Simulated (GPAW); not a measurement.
# VS2 monolayer: cost and accuracy of the Hubbard U

Two starts of VS2 monolayer are run at each rung of the Hubbard U. What moves?

Method: PBE with several values of U; plane waves with GPAW's PAW setups, scalar-relativistic, in GPAW 26.7.0.

This is a report of a sequence of runs, with most program output left out.

## (1) The structure

The cell holds 3 atoms: 1 V and 2 S. Its edges and angles: a = 3.270 Å, b = 3.270 Å, c = 17.840 Å, α = 90.0°, β = 90.0°, γ = 120.0°. It derives from VS2. one layer cut from the bulk crystal, unrelaxed, 15 A of vacuum. Vacuum lies along c.

## (2) Rung 1 (no U), start ferro +

Each rung takes a larger U, to see how far the results hang on a number that is chosen.

The input, order1.py:

```python
import json
import numpy as np
from ase import Atoms
from ase.parallel import paropen, parprint
from gpaw import GPAW

atoms = Atoms(['V', 'S', 'S'],
    cell=[[3.269665, 0.0, 0.0],
         [-1.634833, 2.831613, 0.0],
         [0.0, 0.0, 17.840478]],
    scaled_positions=[[0.0, 0.0, 0.5],
         [0.333333, 0.666667, 0.420392],
         [0.666667, 0.333333, 0.579608]],
    pbc=True,
    magmoms=[2.0, 0.0, 0.0])
atoms.calc = GPAW(mode={'name': 'pw', 'ecut': 550},
    xc='PBE',
    kpts={'size': (8, 8, 1), 'gamma': True},
    occupations={'name': 'fermi-dirac', 'width': 0.01},
    convergence={'density': 1e-05, 'energy': 1e-05},
    maxiter=200,
    symmetry={'tolerance': 1e-4},
    txt='order1.txt')
e = atoms.get_potential_energy(force_consistent=True)
res = {'free_energy': e, 'energy_sigma0': atoms.get_potential_energy(), 'fermi_energy': atoms.calc.get_fermi_level()}
res['moments'] = atoms.get_magnetic_moments().tolist()
res['total'] = atoms.get_magnetic_moment()
parprint('site moments (muB):', np.round(res['moments'], 3))
parprint(f"total moment: {res['total']:.3f} muB")
parprint(f'free energy: {e:.6f} eV')
atoms.calc.write('order1.gpw')
with paropen('results.json', 'w') as f:
    json.dump(res, f)
```

Launch:

```console
$ OMP_NUM_THREADS=1 python3 order1.py > order1.log
```

Wall time 3.9 min (1 MPI rank of AMD EPYC 9R45, shared host); peak memory 0.26 GiB.

A smaller mixing step or another start is the usual next try.

## (3) Rung 1 (no U), start antiferro q=(0,1/2,0) +-

The second start gives the energy difference between the two end states, the quantity that is followed up the ladder. Its q is in fractions of the reciprocal vectors of the first run's cell.

The input, order2.py:

```python
import json
import numpy as np
from ase import Atoms
from ase.parallel import paropen, parprint
from gpaw import GPAW

atoms = Atoms(['V', 'V', 'S', 'S', 'S', 'S'],
    cell=[[3.269665, 0.0, 0.0],
         [-3.269666, 5.663226, 0.0],
         [0.0, 0.0, 17.840478]],
    scaled_positions=[[0.0, 0.0, 0.5],
         [0.0, 0.5, 0.5],
         [0.333333, 0.3333335, 0.420392],
         [0.333333, 0.8333335, 0.420392],
         [0.666667, 0.1666665, 0.579608],
         [0.666667, 0.6666665, 0.579608]],
    pbc=True,
    magmoms=[2.0, -2.0, 0.0, 0.0, 0.0, 0.0])
atoms.calc = GPAW(mode={'name': 'pw', 'ecut': 550},
    xc='PBE',
    kpts={'size': (8, 4, 1), 'gamma': True},
    occupations={'name': 'fermi-dirac', 'width': 0.01},
    convergence={'density': 1e-05, 'energy': 1e-05},
    maxiter=200,
    symmetry={'tolerance': 1e-4},
    txt='order2.txt')
e = atoms.get_potential_energy(force_consistent=True)
res = {'free_energy': e, 'energy_sigma0': atoms.get_potential_energy(), 'fermi_energy': atoms.calc.get_fermi_level()}
res['moments'] = atoms.get_magnetic_moments().tolist()
res['total'] = atoms.get_magnetic_moment()
parprint('site moments (muB):', np.round(res['moments'], 3))
parprint(f"total moment: {res['total']:.3f} muB")
parprint(f'free energy: {e:.6f} eV')
atoms.calc.write('order2.gpw')
with paropen('results.json', 'w') as f:
    json.dump(res, f)
```

Launch:

```console
$ OMP_NUM_THREADS=1 python3 order2.py > order2.log
```

It took 11 min on 1 MPI rank; peak memory 0.56 GiB.

The run was cut off at its time limit.

It was cut off while still iterating. More time helps where the residual falls; where it has stalled, the mixing must change.

## (4) Rung 2 (U = 1.5 eV on V d), start ferro +

order1.py is the script of step 2 with these lines changed:

```diff
@@ -21,2 +21,3 @@
     maxiter=200,
+    setups={'V': ':d,1.5'},
     symmetry={'tolerance': 1e-4},
```

Launch:

```console
$ OMP_NUM_THREADS=1 python3 order1.py > order1.log
```

Run time: 21 s. Hardware: 1 MPI rank; peak memory 0.25 GiB.

This step gave:

```
magnetization  : 1.000 μB
final state    : ferromagnetic
largest moment : 1.147 μB
```

After 17 cycles the largest moment stands at 1.15 μB.

## (5) Rung 2 (U = 1.5 eV on V d), start antiferro q=(0,1/2,0) +-

order2.py is the script of step 3 with these lines changed:

```diff
@@ -24,2 +24,3 @@
     maxiter=200,
+    setups={'V': ':d,1.5'},
     symmetry={'tolerance': 1e-4},
```

Launch:

```console
$ OMP_NUM_THREADS=1 python3 order2.py > order2.log
```

It took 2.3 min on 1 MPI rank; peak memory 0.55 GiB.

This step gave:

```yaml
magnetization: 0 μB
final_state: antiferromagnetic
largest_moment: 1.045 μB
```

This start lies +43.0 meV a seeded atom from the first; its largest moment is 1.05 μB.

## (6) Rung 3 (U = 3 eV on V d), start ferro +

order1.py is the script of step 4 with these lines changed:

```diff
@@ -21,3 +21,3 @@
     maxiter=200,
-    setups={'V': ':d,1.5'},
+    setups={'V': ':d,3.0'},
     symmetry={'tolerance': 1e-4},
```

Launch:

```console
$ OMP_NUM_THREADS=1 python3 order1.py > order1.log
```

Run time: 24 s. Hardware: 1 MPI rank; peak memory 0.25 GiB.

Numbers from this step:

| Quantity | Value |
| --- | --- |
| magnetization | 1.0000 μB |
| final state | ferromagnetic |
| largest moment | 1.188 μB |

The largest moment moves by +0.04 μB from rung 2, at 1.1 times its CPU time.

## (7) Rung 3 (U = 3 eV on V d), start antiferro q=(0,1/2,0) +-

order2.py is the script of step 5 with these lines changed:

```diff
@@ -24,3 +24,3 @@
     maxiter=200,
-    setups={'V': ':d,1.5'},
+    setups={'V': ':d,3.0'},
     symmetry={'tolerance': 1e-4},
```

Launch:

```console
$ OMP_NUM_THREADS=1 python3 order2.py > order2.log
```

Wall time 2.7 min (1 MPI rank); peak memory 0.55 GiB.

Read from the output:

| Quantity | Value |
| --- | --- |
| magnetization | 0 μB |
| final state | antiferromagnetic |
| largest moment | 1.319 μB |

This start lies +32.9 meV a seeded atom from the first, a change of -10.1 meV since rung 2; its largest moment is 1.32 μB.

## (8) Rung 4 (U = 4.5 eV on V d), start ferro +

order1.py is the script of step 6 with these lines changed:

```diff
@@ -21,3 +21,3 @@
     maxiter=200,
-    setups={'V': ':d,3.0'},
+    setups={'V': ':d,4.5'},
     symmetry={'tolerance': 1e-4},
```

Launch:

```console
$ OMP_NUM_THREADS=1 python3 order1.py > order1.log
```

The job ended after 23 s (1 MPI rank; peak memory 0.25 GiB).

This step gave:

```yaml
magnetization: 1.0000 μB
final_state: ferromagnetic
largest_moment: 1.248 μB
```

The largest moment moves by +0.06 μB from rung 3, at 0.96 times its CPU time.

## (9) Rung 4 (U = 4.5 eV on V d), start antiferro q=(0,1/2,0) +-

order2.py is the script of step 7 with these lines changed:

```diff
@@ -24,3 +24,3 @@
     maxiter=200,
-    setups={'V': ':d,3.0'},
+    setups={'V': ':d,4.5'},
     symmetry={'tolerance': 1e-4},
```

Launch:

```console
$ OMP_NUM_THREADS=1 python3 order2.py > order2.log
```

Run time: 4.1 min. Hardware: 1 MPI rank; peak memory 0.55 GiB.

Numbers from this step:

- magnetization: 0 μB
- final state: antiferromagnetic
- largest moment: 1.647 μB

This start lies -20.4 meV a seeded atom from the first, a change of -53.3 meV since rung 3; its largest moment is 1.65 μB.

## (10) Rung 5 (U = 6 eV on V d), start ferro +

order1.py is the script of step 8 with these lines changed:

```diff
@@ -21,3 +21,3 @@
     maxiter=200,
-    setups={'V': ':d,4.5'},
+    setups={'V': ':d,6.0'},
     symmetry={'tolerance': 1e-4},
```

Launch:

```console
$ OMP_NUM_THREADS=1 python3 order1.py > order1.log
```

It took 27 s on 1 MPI rank; peak memory 0.25 GiB.

Numbers from this step:

```
magnetization  : 1.000 μB
final state    : ferromagnetic
largest moment : 1.330 μB
```

The largest moment moves by +0.08 μB from rung 4, at 1.2 times its CPU time.

## (11) Rung 5 (U = 6 eV on V d), start antiferro q=(0,1/2,0) +-

order2.py is the script of step 9 with these lines changed:

```diff
@@ -24,3 +24,3 @@
     maxiter=200,
-    setups={'V': ':d,4.5'},
+    setups={'V': ':d,6.0'},
     symmetry={'tolerance': 1e-4},
```

Launch:

```console
$ OMP_NUM_THREADS=1 python3 order2.py > order2.log
```

Run time: 4.3 min. Hardware: 1 MPI rank; peak memory 0.55 GiB.

Read from the output:

- magnetization: 0 μB
- final state: antiferromagnetic
- largest moment: 1.815 μB

This start lies -208.6 meV a seeded atom from the first, a change of -188.3 meV since rung 4; its largest moment is 1.81 μB.

## (12) Rung 6 (U = 7.5 eV on V d), start ferro +

order1.py is the script of step 10 with these lines changed:

```diff
@@ -21,3 +21,3 @@
     maxiter=200,
-    setups={'V': ':d,6.0'},
+    setups={'V': ':d,7.5'},
     symmetry={'tolerance': 1e-4},
```

Launch:

```console
$ OMP_NUM_THREADS=1 python3 order1.py > order1.log
```

Elapsed: 31 s, on 1 MPI rank; peak memory 0.25 GiB.

This step gave:

```
magnetization  : 1.000 μB
final state    : ferromagnetic
largest moment : 1.674 μB
```

The largest moment moves by +0.34 μB from rung 5, at 1.1 times its CPU time.

## (13) Rung 6 (U = 7.5 eV on V d), start antiferro q=(0,1/2,0) +-

order2.py is the script of step 11 with these lines changed:

```diff
@@ -24,3 +24,3 @@
     maxiter=200,
-    setups={'V': ':d,6.0'},
+    setups={'V': ':d,7.5'},
     symmetry={'tolerance': 1e-4},
```

Launch:

```console
$ OMP_NUM_THREADS=1 python3 order2.py > order2.log
```

Elapsed: 5.1 min, on 1 MPI rank; peak memory 0.55 GiB.

Numbers from this step:

- magnetization: 0 μB
- final state: antiferromagnetic
- largest moment: 1.894 μB

This start lies -413.7 meV a seeded atom from the first, a change of -205.1 meV since rung 5; its largest moment is 1.89 μB.

## (14) A faulty input

A slip in the input shows what the program catches and what it lets pass.

The input, run.py:

```python
import json
import numpy as np
from ase import Atoms
from ase.parallel import paropen, parprint
from gpaw import GPAW

atoms = Atoms(['V', 'S', 'S'],
    cell=[[3.269665, 0.0, 0.0],
         [-1.634833, 2.831613, 0.0],
         [0.0, 0.0, 17.840478]],
    scaled_positions=[[0.0, 0.0, 0.5],
         [0.333333, 0.666667, 0.420392],
         [0.666667, 0.333333, 0.579608]],
    pbc=True,
    magmoms=[2.0, 0.0, 0.0])
atoms.calc = GPAW(mode={'name': 'pw', 'ecut': 550},
    xc='PBE',
    kpts={'size': (8, 8, 1), 'gamma': True},
    occupations={'name': 'fermi-dirac', 'width': 0.01},
    convergence={'density': 1e-05, 'energy': 1e-05},
    setups={0: ':g,5.0'},
    maxiter=60,
    symmetry={'tolerance': 1e-4},
    txt='run.txt')
e = atoms.get_potential_energy(force_consistent=True)
res = {'free_energy': e, 'energy_sigma0': atoms.get_potential_energy(), 'fermi_energy': atoms.calc.get_fermi_level()}
res['moments'] = atoms.get_magnetic_moments().tolist()
res['total'] = atoms.get_magnetic_moment()
parprint('site moments (muB):', np.round(res['moments'], 3))
parprint(f"total moment: {res['total']:.3f} muB")
parprint(f'free energy: {e:.6f} eV')
atoms.calc.write('run.gpw')
with paropen('results.json', 'w') as f:
    json.dump(res, f)
```

Launch:

```console
$ OMP_NUM_THREADS=1 python3 run.py > run.log
```

It took 1.7 s on 1 MPI rank; peak memory 0.19 GiB.

The program refused the input before any cycle.

The program's message: “RuntimeError: Setup has 0 radial partial waves with angular momentum quantum number -1. Must be 1 or 2 for DFT+U.”

The fault put into the input: a U on a shell that the setup lacks.

A U can act only on a shell that has projectors in the setup.

## (15) Side by side

Ladder, by row:

```csv
rung,U,state from the first start,state from the second start,second less first (meV a seeded atom),"moment, first (μB)","moment, second (μB)",CPU time (s)
2,"V: d, 1.5",ferromagnetic,antiferromagnetic,43,1.147,1.045,157.9
3,"V: d, 3.0",ferromagnetic,antiferromagnetic,32.94,1.188,1.319,187.6
4,"V: d, 4.5",ferromagnetic,antiferromagnetic,-20.38,1.248,1.647,270.8
5,"V: d, 6.0",ferromagnetic,antiferromagnetic,-208.6,1.33,1.815,284.1
6,"V: d, 7.5",ferromagnetic,antiferromagnetic,-413.7,1.674,1.894,337.4
```

## (16) Summary of results

| Item | Value |
| --- | --- |
| range of the moment in the table, second start | 1.05 to 1.89 μB |
| range of CPU time | 2.6 min to 5.6 min |
| range of the energy difference | -414 to 43.0 meV a seeded atom |

**Reading.** Under a U these runs may have ended in unlike orbital states: their energies lie far apart for exchange between like ions, or the runs differ in kind. The occupations were not compared, so the differences can't be taken as exchange energies. Under a U a part-filled d shell can order its orbitals; no such lower state was searched for, and the cell's symmetry can forbid it.

[Logs and program files are shortened in this print: banners, set-up blocks, solver, clock and traceback lines can be left out without a mark of their own.]

[Logs are printed without paths, hosts, clocks, repeated set-up lines and the standing remarks that a program may print on its own settings, such as how far it seeks lower states.]

[Hosts, paths, dates, database ids (printed as entryN), source tags and the programs' standing remarks are cut or masked in the printed files.]

[Where a cell is said to come from a database of computed structures, the database is the Materials Project.]
